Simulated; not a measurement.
**Effective band structure of Ti2Ga**

How much of the parent's band structure survives the superstructure in Ti2Ga?

Main program and level: unnamed code; DFT, LDA, plane-wave PAW, default files, scalar-relativistic.

### Step 1. The starting structure

Symmetry: P6_3/mmc, No. 194, hexagonal system. Conventional cell: a = 4.510 Å, b = 4.510 Å, c = 5.500 Å, α = 90.00°, β = 90.00°, γ = 120.00°. Ga has 11 Ti at 2.60 to 2.94 Å nearest. Ti has 8 Ti at 2.75 to 2.94 Å and 6 Ga at 2.94 Å nearest. Nearest to Ti lie 5 Ga at 2.60 to 2.75 Å and 6 Ti at 2.94 Å. Farther neighbours are not listed.

### Step 2. Unfolding onto the small cell

The supercell folds the bands of 2 small cells together. Projecting each state on the small cell's wave vectors undoes that and gives the initial-state part of what angle-resolved photoemission maps, without matrix elements.

input.yaml reads:

```yaml
crystal:
  lattice:
    - [4.51, 0.0, 0.0]
    - [-2.255, 3.9057745711, 0.0]
    - [0.0, 0.0, 5.5]
  atoms:
    - { symbol: Ga, position: [0.6666666667, 0.3333333333, 0.75] }
    - { symbol: Ga, position: [0.3333333333, 0.6666666667, 0.25] }
    - { symbol: Ti, position: [0.0, 0.0, 0.5] }
    - { symbol: Ti, position: [0.0, 0.0, 0.0] }
    - { symbol: Ti, position: [0.6666666667, 0.3333333333, 0.25] }
    - { symbol: Ti, position: [0.3333333333, 0.6666666667, 0.75] }
kpoints:
  mp_grid: { grid: [12, 12, 6] }
  band_path:
    path:
      - [[0.0, 0.0, 0.0], [0.5, 0.0, 0.0], [0.333333, 0.333333, 0.0], [0.0, 0.0, 0.0], [0.0, 0.0, 0.5], [0.5, 0.0, 0.5], [0.333333, 0.333333, 0.5], [0.0, 0.0, 0.5]]
      - [[0.5, 0.0, 0.5], [0.5, 0.0, 0.0]]
      - [[0.333333, 0.333333, 0.5], [0.333333, 0.333333, 0.0]]
    npoints: 5
scf:
  occupations: { method: fermi_dirac, width: 0.05 }
  n_extra_bands: 10
hamiltonian:
  xc: lda
  pseudopotentials: { kind: paw }
output:
  forces: true
  stress: true
  dos:
    projected: true
    de: 0.05
    e_range: [-30, 12]
    nscf_kmesh: { grid: [12, 12, 10] }
  fatbands: true
  eigenstates:
    kpoints:
      - [0.0, 0.0, 0.0]
      - [0.05, 0.0, 0.0]
      - [0.1, 0.0, 0.0]
      - [0.15, 0.0, 0.0]
      - [0.2, 0.0, 0.0]
      - [0.25, 0.0, 0.0]
      # [... 33 more points ...]
      - [0.0, 0.0, -0.14285714]
      - [0.0, 0.0, -0.07142857]
    e_range: [-9.0, 4.0]
    unfold: { supercell_matrix: [[1, 0, 0], [0, 1, 0], [0, 0, 2]] }
```

Command:

```
$ dft run input.yaml --threads 4 --pin off --max-ram 10240MiB --backend cpu --events-out ev --progress --plain --runs-dir out
```

Numbers of over 12 decimals in the logs are rounded to 6 here.

Output:

```text
scf.n_extra_bands = 10 over 37 filled bands (N_el = 74.0): the run solves 47 bands
Engine: dft, x86_64-unknown-linux-gnu
Pseudopotentials: kind: paw
Pseudopotential: Ga, paw, valence charge 13, recommended cutoff 420 eV (normal), Ga.paw
Pseudopotential: Ti, paw, valence charge 12, recommended cutoff 420 eV (normal), Ti.paw
Functional definition: SPW92
  exchange = slater_x
  correlation = pw_c
Crystal: 6 atoms, lattice volume = 96.883 Å³
Basis set: ecut = 420 eV, 1873 PW (Γ)
Bands: 47, of which v1, the nominal top of the filled ones, is band 37 counted from 1 (36 counted from 0)
Symmetry: 24 space group operations
Space group: P63/mmc (ITA 194), of the structure as read, at distance tolerance 4.6e-5 Å
k-points: 76 of 864
Non-local potential: Ga, projectors of the file, l = 0: 2, l = 1: 2, l = 2: 3, l = 3: 1
Non-local potential: Ti, projectors of the file, l = 0: 3, l = 1: 2, l = 2: 3, l = 3: 1
PAW form: soft (Blöchl's): semilocal exchange-correlation on the pseudo side does not see the compensation charge
PAW frozen core: Ga, regenerated for the run's functional, and the local potential with it (the file was generated under x = pbe(κ = 0.804, μ = 0.219515), c = pbe(β = 0.066725))
PAW frozen core: Ti, regenerated for the run's functional, and the local potential with it (the file was generated under x = pbe(κ = 0.804, μ = 0.219515), c = pbe(β = 0.066725))
PAW one-centre angular grid: Ga, 590 points (default); XC on 64 Gauss nodes
PAW one-centre angular grid: Ti, 590 points (default); XC on 64 Gauss nodes
Initial density: superposition of atomic densities (neutral atoms: chi_scale 0, normalization atom), corrected by the library's trained network
Initial wavefunctions: pseudopotential atomic-orbital guess
Functional: x = slater, c = lda
SCF iter   1: F=—  HF=-17217.822485 eV  |F-HF|=—  |Δ(HF+E_count)|=         —  Δρ=1.01e-2  dr2=1.35e-1  ethr=1.77e-3  ⟨swp⟩=5.9  Hψ=14224  notcnv=0
preconditioner: auto → Kerker (q_TF=auto, 2.608 Å⁻¹)  [metal: Δε(μ)=0.010 eV  Ē_g=9.613 eV  σ=0.050 eV  W_gap=0.05  n_scr=22 (ndim 8)  ℏωp=24.4 eV  f_vac=0.000  D(μ)=6.65/eV (n_scr^D=72)]
SCF iter   2: F=—  HF=-17217.810384 eV  |F-HF|=—  |Δ(HF+E_count)|=   1.21e-2  Δρ=4.43e-3  dr2=2.72e-2  ethr=1.82e-4  ⟨swp⟩=2.0  Hψ=4751  notcnv=0  defer=112
SCF iter   3: F=—  HF=-17217.808200 eV  |F-HF|=—  |Δ(HF+E_count)|=   2.18e-3  Δρ=9.09e-4  dr2=4.53e-4  ethr=3.67e-5  ⟨swp⟩=2.0  Hψ=3941  notcnv=0  defer=112
SCF iter   4: F=—  HF=-17217.808089 eV  |F-HF|=—  |Δ(HF+E_count)|=   1.11e-4  Δρ=4.01e-4  dr2=1.32e-4  ethr=6.13e-7  ⟨swp⟩=2.0  Hψ=4962  notcnv=0  defer=112
SCF iter   5: F=—  HF=-17217.808034 eV  |F-HF|=—  |Δ(HF+E_count)|=   5.48e-5  Δρ=1.34e-4  dr2=1.49e-5  ethr=1.78e-7  ⟨swp⟩=2.0  Hψ=4617  notcnv=0  defer=112
SCF iter   6: F=—  HF=-17217.808027 eV  |F-HF|=—  |Δ(HF+E_count)|=   6.59e-6  Δρ=2.17e-5  dr2=1.94e-7  ethr=2.01e-8  ⟨swp⟩=2.0  Hψ=5108  notcnv=0  defer=112
SCF iter   7: F=-17217.808027 eV  HF=-17217.808027 eV  |F-HF|=1.73e-8  |Δ(HF+E_count)|=   8.01e-8  Δρ=5.01e-6  dr2=2.53e-8  ethr=1.35e-10  ⟨swp⟩=8.7  Hψ=14219  notcnv=0
SCF 1 converged in 7 iterations: F = -17217.808027 eV  dr2 = 2.53e-8
  greatest PAW one-centre occupation: 0.999 electrons in one spin orbital (limit 2), on the Ti atom at site 3 (counted from 0), in its partial waves of l = 0
NSCF: frozen V_eff on 48 k-points
NSCF: frozen V_eff on 114 k-points
[...]
SCF converged after 7 iterations
Free energy (F): -17217.808027 eV
Harris-Foulkes:  -17217.808027 eV  (|F-HF|=1.73e-8)
Internal energy: -17217.749890 eV  (E = F + TS)
E sigma→0 (E₀):  -17217.778959 eV
Entropy (-TS):   -0.058138 eV (-9.690 meV/atom)
Fermi energy:    12.991344 eV
--- Per-component energies (eV) ---
  E_band       = -604.624778
  E_kinetic    = 1324.946000
  E_local      = -6485.814572  (includes V_loc(G=0)·N_el)
  E_nonlocal   = 897.397816
  E_hartree    = 2885.800764
  E_xc         = -527.608901
  E_vxc        = -607.970406  (∫ρ·V_xc dr)
  E_paw        = -7816.183509  (= ΣΔE_a)
  E_vpaw       = -1504.787026  (= ΣTr[D̂ρ^β])
  E_aug_tail   = 0.000129  (compensation charges beyond the density's cutoff)
  E_ewald      = -7501.048378
  E_core_change = 4.760761  (= ΣΔE_core)
  E_smearing   = -0.058138  (= −TS)
  E_closure    = 0.000000  (closes the sum)
  Σ components = -17217.808027   (vs F -17217.808027, Δ=0.00e0)
--- Forces (eV/Å), atoms counted from 1 ---
  atom   1  Ga     0.00000000    -0.00000000     0.00000000
  atom   2  Ga     0.00000000     0.00000000     0.00000000
  atom   3  Ti    -0.00000000     0.00000000     0.00000000
  atom   4  Ti     0.00000000    -0.00000000     0.00000000
  atom   5  Ti     0.00000000    -0.00000000     0.00000000
  atom   6  Ti    -0.00000000     0.00000000     0.00000000
  max |Σ_I F_I| component: 5.27e-31 eV/Å
--- Stress (GPa, compression-positive) ---
       -7.874836       0.000000       0.000000
       -0.000000      -7.874836       0.000000
        0.000000       0.000000      -9.740712
  P = ⅓ Tr σ = -8.4968 GPa (-84.968 kbar)
--- Band table (eV; the first three rows and the last of 76) ---
  k-point 0: bands = [... 33 lower, 11.9162, 12.1176, 12.1176, 12.4777, 12.4777, 14.3995, 14.3995, 14.7365, ... 6 higher]
  k-point 1: bands = [... 33 lower, 11.8591, 12.3959, 12.3959, 12.4954, 12.4954, 14.3996, 14.5256, 14.5256, ... 6 higher]
  k-point 2: bands = [... 33 lower, 11.9057, 12.5528, 12.5528, 12.5961, 12.5961, 13.9270, 14.8514, 14.8514, ... 6 higher]
  k-point 75: bands = [... 33 lower, 11.8030, 12.9736, 12.9736, 13.0254, 13.0254, 13.5207, 13.5207, 14.1951, ... 6 higher]
```

Elapsed: 9.4 s, on 4 threads of Intel Xeon Platinum 8488C (Sapphire Rapids), shared host; peak memory 0.66 GiB.

Numbers from this step:

```yaml
free_energy: -17217.8080 eV
energy_at_zero_smearing: -17217.7790 eV
smearing_term_ts: 0.05814 eV
fermi_energy: 12.99 eV
symmetry_operations: 24
pressure: -8.497 GPa
zero_of_energy: Fermi level
share_of_occupied_states_in_no_projected_shell: 0.0066 of the occupied states in the window
dos_at_the_fermi_level: 7.524 states/eV/cell
```

A(k,E), total over k along the path and E. Zero: Fermi level.

Ten even steps from '_' (0.01 eV⁻¹) to '@' (3.86 eV⁻¹), each cell a mean:
```
====----::----**##++++==--========::--====--------------++##
----==++==----------::====----::::::::..::----++##**====++**
______..--==========--..________....____________..++%%####**
______..--====++++--..____________________________..::..--++
::::==**++++++++++**##**--::::--++####**--::::::--====++++::
##@@##++----==::..::==++##%%****==::::--**%%@@@@##++::==--..
##--::..--==....::......::==%%##--::....--==----==**@@==--%%
..::..----::::..____..__..::....----====::__....::====##++::
..==++::____::::....::==**--..::==##%%++::..::==------::==--
--::::________........--..::----::____--==--------..____..--
______::____________::..________________..----....__________
________::..::------______________________________..________
__________....______________________________________________
____________________________________________________________
____________________________________________________________
......__________________......__________..::::::____________
______..::____....::::..________________::______....________
________..--==++++::__________________::____________........
________::--::..__::..______________::______________________
______::..__________::..__________....______________________
____::..______________::..______..::________________________
::--..__________________::--::--::__________________________
```
Columns: k along the path (Å⁻¹) from 0 to 4.61; rows upwards: E (eV) from -8.70 to 1.88.

The electronic bands at the labelled points (eV, zero at the Fermi level; # counts the bands kept):

```csv
point,#9,#10,#11,#12,#13,#14,#15,#16
Γ,-0.88,-0.88,-0.52,-0.52,1.41,1.41,1.74,2.43
0.60 of the way,-0.82,-0.48,-0.47,-0.19,1.01,1.17,1.20,1.52
M,-1.02,-0.32,-0.10,0.09,0.63,0.83,0.98,1.00
0.40 of the way,-0.47,-0.39,-0.19,0.13,0.70,0.88,0.93,1.04
K,-0.39,0.05,0.05,0.23,0.79,0.92,0.92,1.35
0.40 of the way,-0.55,-0.53,-0.34,-0.15,0.92,0.95,1.06,1.71
Γ,-0.88,-0.88,-0.52,-0.52,1.41,1.41,1.74,2.43
0.40 of the way,-0.54,-0.54,-0.49,-0.49,1.28,1.58,1.58,2.38
A,-0.38,-0.38,-0.38,-0.38,1.24,1.24,2.23,2.23
0.60 of the way,-0.20,-0.20,-0.16,-0.16,0.98,0.98,1.52,1.52
L,-0.21,-0.21,-0.10,-0.10,0.68,0.68,1.19,1.19
0.40 of the way,-0.13,-0.13,-0.01,-0.01,0.56,0.56,1.29,1.29
H,-0.02,-0.02,0.03,0.03,0.53,0.53,1.20,1.20
0.40 of the way,-0.18,-0.18,-0.10,-0.10,0.81,0.81,1.53,1.53
A,-0.38,-0.38,-0.38,-0.38,1.24,1.24,2.23,2.23
jump to L,-0.21,-0.21,-0.10,-0.10,0.68,0.68,1.19,1.19
0.40 of the way,-0.71,-0.43,0.22,0.34,0.40,0.62,0.92,1.25
M,-1.02,-0.32,-0.10,0.09,0.63,0.83,0.98,1.00
jump to H,-0.02,-0.02,0.03,0.03,0.53,0.53,1.20,1.20
0.60 of the way,-0.33,0.05,0.05,0.25,0.76,0.76,0.87,1.36
K,-0.39,0.05,0.05,0.23,0.79,0.92,0.92,1.35
```

Of the projections kept (Ga s, Ga p, Ti s, Ti d, not projected), the largest for each band there; the rest of the weight can lie on other orbitals:

```csv
point,#9,#10,#11,#12,#13,#14,#15,#16
Γ,Ti d 0.98,Ti d 0.98,Ti d 0.88,Ti d 0.88,Ti d 0.98,Ti d 0.98,Ti d 0.99,Ti s 0.62
M,Ga p 0.88,Ti d 0.92,Ti d 0.94,Ti d 0.95,Ti d 1.00,Ti d 0.87,Ti d 0.90,Ti d 0.82
K,Ti d 0.84,Ti d 0.82,Ti d 0.82,Ga p 0.55,Ti d 0.94,Ti d 0.96,Ti d 0.96,Ti d 0.65
Γ,Ti d 0.98,Ti d 0.98,Ti d 0.88,Ti d 0.88,Ti d 0.98,Ti d 0.98,Ti d 0.99,Ti s 0.62
A,Ti d 0.96,Ti d 0.96,Ti d 0.96,Ti d 0.96,Ti d 0.74,Ti d 0.74,Ti d 0.96,Ti d 0.96
L,Ti d 0.87,Ti d 0.87,Ti d 0.97,Ti d 0.97,Ti d 0.93,Ti d 0.93,Ti d 0.97,Ti d 0.97
```

Peaks of A(k,E) at the labelled points: for each region the eleven nearest the zero at most, each over 6 % of that point's highest, and the highest may be left out; weight and spread sum the levels within three half widths or 0.3 eV, so near peaks share levels. Peaks of the spectral function, the first 40 of 50 rows:

```csv
point,weight on,E (eV),A (1/eV),weight near the peak,rms spread of levels (eV)
Γ,total,-5.64,0.996,0.309,0
Γ,total,-2.5,3.432,1.063,0
Γ,total,-1.08,5.35,2.668,0.124
Γ,total,-0.52,3.819,1.102,0
Γ,total,1.42,3.082,0.891,0
Γ,total,1.74,2.447,0.635,0
M,total,-3.94,2.047,0.637,0
M,total,-2,0.688,0.168,0
M,total,-1.46,2.596,0.789,0.065
M,total,-1.02,3.418,1.168,0.054
M,total,-0.3,2.836,1.078,0.101
M,total,0.1,3.423,1.257,0.084
M,total,0.64,1.429,0.381,0.085
M,total,0.98,3.564,1.132,0.044
M,total,1.68,1.768,0.447,0
K,total,-6.52,4.832,1.516,0
K,total,-3.72,3.044,0.953,0
K,total,-2.46,1.779,0.541,0
K,total,-1.32,1.419,0.585,0.08
K,total,-0.38,3.265,0.926,0
K,total,0.06,4.867,1.557,0.05
K,total,0.8,2.881,1.047,0.061
K,total,1.38,1.968,1.391,0.117
K,total,1.62,3.972,1.896,0.158
K,total,1.82,2.974,2.843,0.2
A,total,-5.64,2.21,0.691,0
A,total,-3.1,3.1,0.946,0
A,total,-2.5,3.093,0.937,0
A,total,-0.88,5.607,2.262,0.094
A,total,-0.52,3.317,0.898,0
A,total,1.4,3.677,1.109,0
A,total,1.74,1.588,0.365,0
L,total,-2,2.879,0.832,0
L,total,-1.42,4.718,2.973,0.136
L,total,-1.18,5.677,3.092,0.143
L,total,-0.1,2.501,1.001,0.116
L,total,0.66,3.232,1.619,0.099
L,total,0.84,4.338,2.58,0.143
L,total,0.98,4.206,1.868,0.08
L,total,1.68,2.092,0.553,0
```

The DOS has structure finer than the step of the table below, so its rows give means over 1 eV, whole bins alone (the curve runs from -15.6 to 1.68 eV). Peaks (eV: height): total -14.1: 200; Ti 3d -1.3: 7.35, -0.4: 10.2, 0.1: 7.74, 1.3: 8.13; Ga 4p -3.5: 1.43, -1.8: 1.98, -1.3: 4.03; Ga 4s -6.2: 3.59; Ti 4s -14.1: 0.224, -6.9: 0.534, -3.5: 0.953, -1.8: 0.454.

* holds the states left over by the projection beside any projected weight of its own. Table of DOS by E, zero at the Fermi level; means over each step; values in states/eV/cell:

```csv
E (eV),total,Ti 3d,Ga 4p,Ga 4s,Ti 4s,Ti 4p*,Ga 3d
-15,0,0,0,0,0,0,0
-14,20.0,0.0495,0.00307,6.0e-4,0.0224,0.00472,19.9
-13,0,0,0,0,0,0,0
-12,0,0,0,0,0,0,0
-11,0,0,0,0,0,0,0
-10,0,0,0,0,0,0,0
-9,0.0394,1.3e-4,5.1e-4,0.0130,0.0255,2.3e-4,0
-8,0.589,0.0103,0.0309,0.225,0.314,0.00815,2.1e-4
-7,1.41,0.108,0.103,0.732,0.438,0.0296,0.00130
-6,1.96,0.441,0.0833,1.24,0.163,0.0367,0.00144
-5,0,0,0,0,0,0,0
-4,1.15,0.259,0.467,0.0429,0.363,0.0201,0.00166
-3,2.42,0.840,0.952,0.136,0.450,0.0429,0.00413
-2,4.26,2.23,1.53,0.0462,0.366,0.0806,0.00836
-1,5.67,3.88,1.47,0.0370,0.129,0.150,0.0111
0,6.71,6.00,0.364,0.0289,0.104,0.196,0.0136
1,6.55,5.99,0.274,0.0235,0.127,0.131,0.0101
```

Simulated valence spectra by photon energy, shown to 13 eV, since a deeper line would dwarf them at some energies; the 100 % can be that line's tail at the edge; this run's widths, added to any smearing of the DOS itself: Gaussian 0.3 eV, Lorentzian 0.1 eV plus 0.08 an eV of depth. Intensity against binding energy, zero at the Fermi level; values in % of the maximum within 13 eV:

```csv
binding energy (eV),21.2 eV,40.8 eV,1486.7 eV,5950 eV
-1.0,1.40,1.35,1.42,0.962
-0.5,3.43,3.35,2.08,1.40
0.0,48.8,49.0,13.2,6.86
0.5,86.2,85.4,24.8,14.2
1.0,47.0,42.5,21.9,18.1
1.5,54.6,47.8,28.9,26.2
2.0,36.8,30.9,24.7,26.7
2.5,21.0,17.2,18.5,24.2
3.0,15.9,12.4,18.8,28.1
3.5,13.4,9.79,19.7,31.1
4.0,5.82,4.25,10.5,16.2
4.5,1.86,1.56,5.45,8.14
5.0,1.36,1.31,6.21,10.9
5.5,2.17,2.31,11.8,26.4
6.0,5.48,6.03,31.2,80.1
6.5,5.07,5.54,35.3,90.5
7.0,2.79,2.98,25.7,61.8
7.5,1.62,1.73,18.6,40.5
8.0,0.973,1.10,14.0,26.1
8.5,0.569,0.736,10.6,15.1
9.0,0.331,0.541,8.95,7.77
9.5,0.227,0.488,9.32,5.14
10.0,0.173,0.504,10.9,4.33
10.5,0.140,0.569,13.5,4.27
11.0,0.117,0.693,17.7,4.75
11.5,-,0.908,24.4,5.87
12.0,-,1.29,36.0,8.07
12.5,-,2.04,58.3,12.5
```

Maxima picked by a test of local sharpness, so broad peaks and shoulders can be missing; peaks within 0.45 eV of a curve's cut are left out. Valence peaks, by row:

```csv
photon energy (eV),binding energy (eV),height (% of the maximum within 13 eV),main shell,its share (%)
21.2,6.2,6.285,Ti 3d,85.71
21.2,1.3,65.44,Ti 3d,85.07
21.2,0.35,100,Ti 3d,97.09
40.8,14.15,15.06,Ga 3d,97.38
40.8,6.2,6.922,Ti 3d,79.88
40.8,1.3,58.02,Ti 3d,98.44
40.8,0.35,100,Ti 3d,99.61
1487,14.15,442.1,Ga 3d,99.92
1487,6.3,38.52,Ga 4s,80.66
1487,3.4,19.96,Ga 4p,37.5
1487,1.3,31.72,Ga 4p,53.06
1487,0.4,26.4,Ti 3d,64.05
5950,14.15,90.47,Ga 3d,99.22
5950,6.3,100,Ga 4s,92.23
5950,3.45,31.42,Ti 4s,41.72
5950,1.85,27.54,Ga 4p,48.73
5950,1.35,26.85,Ga 4p,62.05
```

Shapes are the site's partial DOS without matrix elements, which overweights lines from ligand s bands. Intensity against emission energy less the core level's binding energy, zero at the Fermi level; read off at these points; values in % of the unpolarised maximum:

```csv
emission energy less the core level's binding energy (eV),Ga K-beta valence,"Ga K-beta valence, E along x","Ga K-beta valence, E along y","Ga K-beta valence, E along z",Ga L3-N1,Ti L-alpha
-15.0,1.09,1.07,1.07,1.11,0.908,0.237
-14.0,1.30,1.28,1.28,1.33,1.18,0.451
-13.0,1.54,1.52,1.52,1.58,1.56,0.214
-12.0,1.89,1.86,1.86,1.94,2.20,0.165
-11.0,2.42,2.38,2.38,2.50,3.38,0.183
-10.0,3.28,3.19,3.19,3.45,5.96,0.240
-9.0,4.82,4.62,4.62,5.22,13.5,0.371
-8.0,7.65,7.19,7.19,8.56,35.2,0.813
-7.0,11.5,10.7,10.7,13.2,77.3,2.76
-6.0,15.2,14.5,14.5,16.5,88.0,5.74
-5.0,23.2,23.4,23.4,22.8,27.1,1.93
-4.0,46.4,47.4,47.4,44.3,15.0,5.73
-3.0,74.9,75.9,75.9,72.9,15.8,15.6
-2.0,97.3,99.7,99.7,92.5,9.50,38.4
-1.7,99.9,101,101,97.1,8.13,49.8
-1.6,99.8,101,101,97.8,7.78,54.0
-1.5,99.1,99.7,99.7,97.7,7.47,58.1
-1.0,86.7,87.3,87.3,85.3,6.45,60.9
0.0,44.8,47.5,47.5,39.1,3.81,62.1
1.0,19.8,20.8,20.8,17.4,1.68,3.22
```

(Continued in part 2 of 2.)

[Logs are printed without paths, hosts, clocks, repeated set-up lines and the standing remarks that a program may print on its own settings, such as how far it seeks lower states.]

[Hosts, paths, dates, database ids (printed as entryN), source tags and the programs' standing remarks are cut or masked in the printed files.]

[Maps of the electrostatic potential energy from the program leave out the sawtooth potential of an applied field or a dipole correction, so their vacuum need not be flat; work functions include it.]
